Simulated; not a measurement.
# The substitutional impurity Se_Br in SrBr2 (Pnma) at charge −1

How does the lattice of SrBr2 (Pnma) respond to Se_Br at charge −1, and which states lie at the filling edge? The model is a cell of 72 host atoms with 1 Br taken out and 1 Se put in.

Method: plane-wave PAW DFT, PBEsol; relaxation and single points of a defect supercell at fixed charge in a uniform background.

**1. Starting point**

The cell holds 72 atoms: 24 Sr, 47 Br and 1 Se. Cell: a = 11.228 Å, b = 14.057 Å, c = 15.403 Å, α = 90.0°, β = 90.0°, γ = 90.0°. It derives from SrBr2 (space group Pnma). Nearest the centre at fractional (0.625, 0.417, 0.440): Se33 at 0.00 Å, Sr4 at 3.04 Å, Sr28 at 3.04 Å, Sr37 at 3.05 Å, Br11 at 3.79 Å, Br35 at 3.79 Å, Br30 at 3.84 Å, Br42 at 3.87 Å. The cell carries charge −1.

As a file:

```xyz
72
Lattice="11.2284 0.0000 0.0000 0.0000 14.0567 0.0000 0.0000 0.0000 15.4034" Properties=species:S:1:pos:R:3 pbc="T T T"
Sr    9.3400    1.1714    1.0496
Sr    1.8883    3.5142    6.6521
Sr    3.7258    1.1714    2.8012
Sr    7.5025    3.5142    4.9005
Br    4.3842    3.5142    4.7567
Br    6.8442    1.1714    2.9450
Br    1.4026    1.1714    4.7745
Br    1.2300    1.1714    0.9059
Br    7.0168    1.1714    6.7780
Br    9.8258    3.5142    2.9272
Br    9.9984    3.5142    6.7958
Br    4.2116    3.5142    0.9236
Sr    9.3400    1.1714    8.7513
Sr    1.8883    3.5142   14.3538
Sr    3.7258    1.1714   10.5029
Sr    7.5025    3.5142   12.6022
Br    4.3842    3.5142   12.4584
Br    6.8442    1.1714   10.6466
Br    1.4026    1.1714   12.4762
Br    1.2300    1.1714    8.6076
Br    7.0168    1.1714   14.4797
Br    9.8258    3.5142   10.6289
Br    9.9984    3.5142   14.4975
Br    4.2116    3.5142    8.6253
Sr    9.3400    5.8570    1.0496
Sr    1.8883    8.1997    6.6521
Sr    3.7258    5.8570    2.8012
Sr    7.5025    8.1997    4.9005
Br    4.3842    8.1997    4.7567
Br    6.8442    5.8570    2.9450
Br    1.4026    5.8570    4.7745
Br    1.2300    5.8570    0.9059
Se    7.0168    5.8570    6.7780
Br    9.8258    8.1997    2.9272
Br    9.9984    8.1997    6.7958
Br    4.2116    8.1997    0.9236
Sr    9.3400    5.8570    8.7513
Sr    1.8883    8.1997   14.3538
Sr    3.7258    5.8570   10.5029
Sr    7.5025    8.1997   12.6022
Br    4.3842    8.1997   12.4584
Br    6.8442    5.8570   10.6466
Br    1.4026    5.8570   12.4762
Br    1.2300    5.8570    8.6076
Br    7.0168    5.8570   14.4797
Br    9.8258    8.1997   10.6289
Br    9.9984    8.1997   14.4975
Br    4.2116    8.1997    8.6253
Sr    9.3400   10.5425    1.0496
Sr    1.8883   12.8853    6.6521
Sr    3.7258   10.5425    2.8012
Sr    7.5025   12.8853    4.9005
Br    4.3842   12.8853    4.7567
Br    6.8442   10.5425    2.9450
Br    1.4026   10.5425    4.7745
Br    1.2300   10.5425    0.9059
Br    7.0168   10.5425    6.7780
Br    9.8258   12.8853    2.9272
Br    9.9984   12.8853    6.7958
Br    4.2116   12.8853    0.9236
Sr    9.3400   10.5425    8.7513
Sr    1.8883   12.8853   14.3538
Sr    3.7258   10.5425   10.5029
Sr    7.5025   12.8853   12.6022
Br    4.3842   12.8853   12.4584
Br    6.8442   10.5425   10.6466
Br    1.4026   10.5425   12.4762
Br    1.2300   10.5425    8.6076
Br    7.0168   10.5425   14.4797
Br    9.8258   12.8853   10.6289
Br    9.9984   12.8853   14.4975
Br    4.2116   12.8853    8.6253
```

The host's dielectric constants go in as inputs: (3.26, 3.26, 3.29) for the electrons alone, (6.43, 6.55, 6.35) with the ions, from a response run on this crystal (DFPT, PBEsol) at that run's own cell.

The cell's shortest repeat is 11.2 Å.

**2. Geometry, PBEsol**

Random displacements of about 0.05 Å break the site symmetry at the start, so that the relaxation can reach a distorted minimum if there is one. Forces are taken at one point at (¼, ¼, ¼). The cell holds 1 electron more than the neutral one, with a uniform background that keeps it neutral on the whole.

Contents of qm1.relax/input.yaml:

```yaml
crystal:
  lattice:
    - [11.2283681, 0.0, 0.0]
    - [0.0, 4.68556281, 0.0]
    - [0.0, 0.0, 7.70168959]
  atoms:
    - { symbol: Sr, position: [0.83182333, 0.25, 0.13628497] }
    - { symbol: Sr, position: [0.16817667, 0.75, 0.86371503] }
    - { symbol: Sr, position: [0.33182333, 0.25, 0.36371503] }
    - { symbol: Sr, position: [0.66817667, 0.75, 0.63628497] }
    - { symbol: Br, position: [0.39045606, 0.75, 0.61762279] }
    - { symbol: Br, position: [0.60954394, 0.25, 0.38237721] }
    - { symbol: Br, position: [0.12491414, 0.25, 0.6199282] }
    - { symbol: Br, position: [0.10954394, 0.25, 0.11762279] }
    - { symbol: Br, position: [0.62491414, 0.25, 0.8800718] }
    - { symbol: Br, position: [0.87508586, 0.75, 0.3800718] }
    - { symbol: Br, position: [0.89045606, 0.75, 0.88237721] }
    - { symbol: Br, position: [0.37508586, 0.75, 0.1199282] }
  supercell: [1, 3, 2]
  defects: [{ substitution: { at: 32, symbol: Se } }]
total_charge: -1
basis:
  ecutwfc: 420
  xc_grid: 2
hamiltonian:
  xc: pbesol
  pseudopotentials: { kind: paw, paw: { folder: soft_1 }, xc_functional: pbe }
kpoints:
  mp_grid: { grid: [1, 1, 1], shift: [0.25, 0.25, 0.25] }
scf:
  occupations: { method: fixed }
  max_iter: 60
output:
  forces: true
  charged_corrections: { epsilon: [3.26, 3.26, 3.29], static_epsilon: [6.43, 6.55, 6.35] }
relax:
  f_tol: 0.02
  max_steps: 80
  random_displacement: { amplitude: 0.05, seed: 1126 }
checkpoint:
  write: "../qm1.relax.run"
  compress: false
  write_wavefunctions: true
  write_every: 100000
```

Command:

```sh
> dft run input.yaml --threads 4 --pin off --max-ram 15073MiB --backend cpu --events-out ev --progress --plain --runs-dir out
```

Numbers of over 12 decimals in the logs are rounded to 6 here.

What it wrote:

```text
[... repeated set-up lines and file paths are left out, and long positions are rounded to six places ...]
Engine: dft, aarch64-unknown-linux-gnu
Pseudopotentials: kind: paw
Pseudopotential: Sr, paw, valence charge 10, recommended cutoff 420 eV (normal), soft_1/Sr.paw
Pseudopotential: Br, paw, valence charge 7, recommended cutoff 420 eV (normal), soft_1/Br.paw
Pseudopotential: Se, paw, valence charge 16, recommended cutoff 420 eV (normal), soft_1/Se.paw
Functional definition: PBEsol
  exchange = pbesol_x
  correlation = pbesol_c
Crystal: 72 atoms, lattice volume = 2431.172 Å³
Basis set: ecut = 420 eV, 47533 PW (Γ), exchange–correlation on 160×192×216 points (8 copies of the dense FFT grid, shifted against one another)
Bands: 365, of which v1, the nominal top of the filled ones, is band 293 counted from 1 (292 counted from 0)
Symmetry: 1 space group operations
k-points: 1
Non-local potential: Sr, projectors of the file, l = 0: 3, l = 1: 2, l = 2: 2
Non-local potential: Br, projectors of the file, l = 0: 2, l = 1: 2, l = 2: 2
Non-local potential: Se, projectors of the file, l = 0: 2, l = 1: 2, l = 2: 3, l = 3: 1
PAW form: soft (Blöchl's): semilocal exchange-correlation on the pseudo side does not see the compensation charge
PAW frozen core: Sr, regenerated for the run's functional, and the local potential with it (the file was generated under x = pbe(κ = 0.804, μ = 0.219515), c = pbe(β = 0.066725))
PAW frozen core: Br, regenerated for the run's functional, and the local potential with it (the file was generated under x = pbe(κ = 0.804, μ = 0.219515), c = pbe(β = 0.066725))
PAW frozen core: Se, regenerated for the run's functional, and the local potential with it (the file was generated under x = pbe(κ = 0.804, μ = 0.219515), c = pbe(β = 0.066725))
PAW one-centre angular grid: Sr, 110 points (default); XC on 64 Gauss nodes
PAW one-centre angular grid: Br, 110 points (default); XC on 64 Gauss nodes
PAW one-centre angular grid: Se, 590 points (default); XC on 64 Gauss nodes
Initial density: superposition of atomic densities (chi_scale 0.1, normalization cell, long waves kept (reshape's long-wave potential 0.09 eV rms))
Initial wavefunctions: pseudopotential atomic-orbital guess
Functional: x = pbesol(κ = 0.804, μ = 0.123457), c = pbesol(β = 0.046)
SCF iter   1: F=—  HF=-218032.594657 eV  |F-HF|=—  |Δ(HF+E_count)|=         —  Δρ=3.76e-2  dr2=9.12e1  ethr=3.10e-3  ⟨swp⟩=11.0  Hψ=1862  notcnv=0  defer=67
preconditioner: auto → Resta (q_TF=auto, 2.152 Å⁻¹)  ε∞=3.6  [insulator: Δε(μ)=3.487 eV  Ē_g=9.230 eV  n_scr=408 (ndim 8)  ℏωp=14.8 eV  f_vac=0.012  ε∞_Penn≈3.6]
SCF iter   2: F=—  HF=-218004.759125 eV  |F-HF|=—  |Δ(HF+E_count)|=    2.78e1  Δρ=1.49e-2  dr2=1.58e1  ethr=3.10e-3  ⟨swp⟩=7.0  Hψ=697  notcnv=0  defer=68
SCF iter   3: F=—  HF=-217999.322482 eV  |F-HF|=—  |Δ(HF+E_count)|=    5.44e0  Δρ=5.07e-3  dr2=1.07e0  ethr=2.70e-3  ⟨swp⟩=8.0  Hψ=967  notcnv=0  defer=70
SCF iter   4: F=—  HF=-217999.222027 eV  |F-HF|=—  |Δ(HF+E_count)|=   1.00e-1  Δρ=9.94e-4  dr2=5.11e-2  ethr=1.83e-4  ⟨swp⟩=6.0  Hψ=695  notcnv=0  defer=71
SCF iter   5: F=—  HF=-217999.262649 eV  |F-HF|=—  |Δ(HF+E_count)|=   4.06e-2  Δρ=3.52e-4  dr2=6.22e-3  ethr=8.72e-6  ⟨swp⟩=5.0  Hψ=601  notcnv=0  defer=72
SCF iter   6: F=—  HF=-217999.276798 eV  |F-HF|=—  |Δ(HF+E_count)|=   1.41e-2  Δρ=1.26e-4  dr2=8.40e-4  ethr=1.06e-6  ⟨swp⟩=7.0  Hψ=670  notcnv=0  defer=70
SCF iter   7: F=—  HF=-217999.277785 eV  |F-HF|=—  |Δ(HF+E_count)|=   9.87e-4  Δρ=5.90e-5  dr2=1.49e-4  ethr=1.43e-7  ⟨swp⟩=3.0  Hψ=740  notcnv=0  defer=70
SCF iter   8: F=—  HF=-217999.278066 eV  |F-HF|=—  |Δ(HF+E_count)|=   2.80e-4  Δρ=1.88e-5  dr2=1.63e-5  ethr=2.54e-8  ⟨swp⟩=3.0  Hψ=740  notcnv=0  defer=70
SCF iter   9: F=-217999.278130 eV  HF=-217999.278127 eV  |F-HF|=2.87e-6  |Δ(HF+E_count)|=   6.18e-5  Δρ=4.56e-6  dr2=9.02e-7  ethr=1.71e-9  ⟨swp⟩=6.0  Hψ=1106  notcnv=0
SCF 1 converged in 9 iterations: F = -217999.278130 eV  dr2 = 9.02e-7
  greatest PAW one-centre occupation: 1.000 electrons in one spin orbital (limit 2), on the Se atom at site 32 (counted from 0), in its partial waves of l = 2
relax step   1: F+E_penalty+E_count = -217999.27813036 eV  Δ(F+E_penalty+E_count) = +0.000e0 eV  max|allowed force component| = 8.104e-1 eV/Å  Δτ_max = 0.0000 Å  (9 SCF iters, dr2 threshold 1.00e-5 eV, accepted)
[... the SCF cycles and remarks between the steps are left out from here to the last step ...]
relax step   2: F+E_penalty+E_count = -217999.88260421 eV  Δ(F+E_penalty+E_count) = -6.045e-1 eV  max|allowed force component| = 2.034e-1 eV/Å  Δτ_max = 0.1944 Å  (6 SCF iters, dr2 threshold 4.10e-5 eV, accepted)
relax step   3: F+E_penalty+E_count = -217999.91849223 eV  Δ(F+E_penalty+E_count) = -3.589e-2 eV  max|allowed force component| = 4.251e-2 eV/Å  Δτ_max = 0.0420 Å  (5 SCF iters, dr2 threshold 2.59e-6 eV, accepted)
SCF iter   1: F=—  HF=-217999.927948 eV  |F-HF|=—  |Δ(HF+E_count)|=         —  Δρ=6.09e-4  dr2=1.39e-2  ethr=2.41e-5  ⟨swp⟩=8.0  Hψ=857  notcnv=0  defer=70
SCF iter   2: F=—  HF=-217999.923924 eV  |F-HF|=—  |Δ(HF+E_count)|=   4.02e-3  Δρ=2.69e-4  dr2=2.09e-3  ethr=2.36e-6  ⟨swp⟩=2.0  Hψ=686  notcnv=0  defer=70
SCF iter   3: F=—  HF=-217999.923450 eV  |F-HF|=—  |Δ(HF+E_count)|=   4.74e-4  Δρ=6.37e-5  dr2=7.61e-5  ethr=3.56e-7  ⟨swp⟩=2.0  Hψ=596  notcnv=0  defer=70
SCF iter   4: F=—  HF=-217999.923777 eV  |F-HF|=—  |Δ(HF+E_count)|=   3.27e-4  Δρ=1.19e-5  dr2=4.84e-6  ethr=1.30e-8  ⟨swp⟩=2.0  Hψ=596  notcnv=0  defer=69
SCF iter   5: F=—  HF=-217999.923777 eV  |F-HF|=—  |Δ(HF+E_count)|=   1.89e-7  Δρ=4.25e-6  dr2=5.80e-7  ethr=8.26e-10  ⟨swp⟩=3.0  Hψ=741  notcnv=0  defer=69
SCF iter   6: F=-217999.923777 eV  HF=-217999.923777 eV  |F-HF|=7.47e-8  |Δ(HF+E_count)|=   3.14e-7  Δρ=1.47e-6  dr2=9.35e-8  ethr=1.71e-11  ⟨swp⟩=7.0  Hψ=1541  notcnv=0
SCF 4 converged in 6 iterations: F = -217999.923777 eV  dr2 = 9.35e-8
relax step   4: F+E_penalty+E_count = -217999.92377719 eV  Δ(F+E_penalty+E_count) = -5.285e-3 eV  max|allowed force component| = 1.231e-2 eV/Å  Δτ_max = 0.0215 Å  (6 SCF iters, accepted)
NSCF: frozen V_eff on 1 k-points
the band table was solved once a step of the walk had ended and its energy, with any forces and stress, was formed, with the checks that follow a solve (1946 applications of the Hamiltonian). They found nothing against the state; [...]
SCF converged after 6 iterations
Free energy (F): -217999.923777 eV
Harris-Foulkes:  -217999.923777 eV  (|F-HF|=7.47e-8)
Internal energy: -217999.923777 eV  (E = F + TS)
E sigma→0 (E₀):  -217999.923777 eV
Fermi energy:    4.683969 eV
--- Per-component energies (eV) ---
  E_band       = -4108.184116
  E_kinetic    = 11930.321904
  E_local      = -32123.292241  (includes V_loc(G=0)·N_el)
  E_nonlocal   = 7711.395721
  E_hartree    = 9423.036753
  E_xc         = -13454.307772
  E_vxc        = -8993.522329  (∫ρ·V_xc dr)
  E_paw        = -172089.691271  (= ΣΔE_a)
  E_vpaw       = -1479.150109  (= ΣTr[D̂ρ^β])
  E_aug_tail   = -0.000781  (compensation charges beyond the density's cutoff)
  E_ewald      = -29405.955625
  E_core_change = 8.569535  (= ΣΔE_core)
  E_smearing   = -0.000000  (= −TS)
  E_closure    = -0.000000  (closes the sum)
  E_deformation_potential = -10.805488  (in the stress; not in F)
  Σ components = -217999.923777   (vs F -217999.923777, Δ=0.00e0)
--- Forces (eV/Å), atoms counted from 1 ---
  atom   1  Sr    -0.00628754     0.01192762     0.00402664
  atom   2  Sr    -0.00042468    -0.00118932    -0.00494078
  [... 1 atom left out ...]
  atom   4  Sr     0.00604605     0.00030328     0.00315690
  atom   5  Br    -0.00160503    -0.00298974    -0.00026585
  [... 5 atoms left out ...]
  atom  11  Br    -0.00477101     0.00065429     0.00280441
  [... 16 atoms left out ...]
  atom  28  Sr    -0.00422192    -0.01047622     0.00358056
  atom  29  Br     0.00216587     0.00125452    -0.00274502
  atom  30  Br    -0.00175157     0.00352389    -0.00135523
  [... 2 atoms left out ...]
  atom  33  Se    -0.00376317     0.01231336    -0.00664057
  [... 1 atom left out ...]
  atom  35  Br    -0.00245974    -0.00131806    -0.00079781
  [... 1 atom left out ...]
  atom  37  Sr     0.00174045    -0.00666113    -0.00643439
  [... 4 atoms left out ...]
  atom  42  Br     0.00109722    -0.00368181     0.00356046
  [... 30 atoms left out ...]
  max |Σ_I F_I| component: 2.14e-4 eV/Å
--- Charged-cell corrections in eV (Makov–Payne, q = -1.000 e, ε = [6.430, 6.550, 6.350]) ---
  F (periodic)     = -217999.923777  (uncorrected; the corrections below are reported, never added to it)
  E_corr1          = +0.229233  (monopole, q²α_M/2ε̄L, of the cell on which ε is isotropic)
  F Makov-Payne    = -217999.694544  (F + E_corr1; no measured alignment; for a localised charge, not one spread in a band: unchecked)
  no potential alignment in this run, which stands beside a crystal: run the host's input off dft write-host-input, and read the two finished runs by dft place-levels (neither reads a slab, a wire or a sheet, whose cell leaves a vacuum)
--- Band table (eV) ---
  k-point 0: bands = ["-40.1367", "-40.1330", "-40.1325", "-40.1305", [... 357 left out ...] "9.4993", "9.5099", "9.5202", "9.5402"]
--- Relaxed structure (4 steps of the walk, 4 accepted, 0 SCFs on fresh bases) ---
  F+E_penalty+E_count = -217999.92377719 eV   max|allowed force component| = 1.231e-2 eV/Å
  atoms:
    - { symbol: Sr, position: [0.830350, 0.084261, 0.070034] }
    - { symbol: Sr, position: [0.170073, 0.249405, 0.431486] }
    [... 1 atom left out ...]
    - { symbol: Sr, position: [0.666654, 0.258505, 0.325045] }
    - { symbol: Br, position: [0.387742, 0.247926, 0.306752] }
    [... 5 atoms left out ...]
    - { symbol: Br, position: [0.898126, 0.242845, 0.439671] }
    [... 16 atoms left out ...]
    - { symbol: Sr, position: [0.666810, 0.574038, 0.325137] }
    - { symbol: Br, position: [0.387729, 0.584927, 0.306722] }
    - { symbol: Br, position: [0.607193, 0.416208, 0.185265] }
    [... 2 atoms left out ...]
    - { symbol: Se, position: [0.624841, 0.416103, 0.440640] }
    [... 1 atom left out ...]
    - { symbol: Br, position: [0.898058, 0.589726, 0.439723] }
    [... 1 atom left out ...]
    - { symbol: Sr, position: [0.824344, 0.416401, 0.558128] }
    [... 4 atoms left out ...]
    - { symbol: Br, position: [0.608861, 0.416390, 0.693425] }
    [... 30 atoms left out ...]
```

Elapsed: 3.5 min, on 4 threads of Arm Neoverse V1, shared host; peak memory 4.5 GiB; 13 min of CPU time.

Relaxation path:

```tsv
step	energy less that of the first step (eV)	largest force component (eV/Å)
1	0.0000	0.8104
2	-0.6045	0.2034
3	-0.6404	0.0425
4	-0.6456	0.0123
```

The atoms that moved most (Å, from the sites as typed, ahead of the random displacement, the mean shift of all atoms taken out):

```tsv
atom	dx	dy	dz	length
Sr37	-0.085	0.001	-0.149	0.172
Sr28	-0.017	-0.126	0.113	0.170
Sr4	-0.019	0.124	0.112	0.168
Br11	0.085	-0.096	-0.018	0.129
Br35	0.084	0.094	-0.017	0.128
Br30	-0.028	-0.002	-0.086	0.090
Sr39	0.036	-0.001	-0.061	0.071
Br29	-0.032	0.027	-0.027	0.050
```

The largest force component ends at 0.0123 eV/Å, within the tolerance of 0.02 eV/Å. The energy fell by 0.65 eV, counted from the randomly displaced start.

Neighbours of Se33 at the end:

```tsv
atom	distance (Å)
Sr37	2.880
Sr4	2.881
Sr28	2.884
Br42	3.898
Br11	3.918
Br35	3.920
Br30	3.939
Br24	4.112
Br48	4.114
Br5	4.115
Br29	4.120
```

[end of part 1 of 2]

[Logs are printed without paths, hosts, clocks, repeated set-up lines and the standing remarks that a program may print on its own settings, such as how far it seeks lower states.]

[Hosts, paths, dates, database ids (printed as entryN), source tags and the programs' standing remarks are cut or masked in the printed files.]

[A defect's name tells the site on which it was built; relaxed atoms can leave that site.]

[For some hosts the program warned that the k-mesh of the response run may be too coarse for force constants and the static dielectric constant; such warnings are not shown here.]
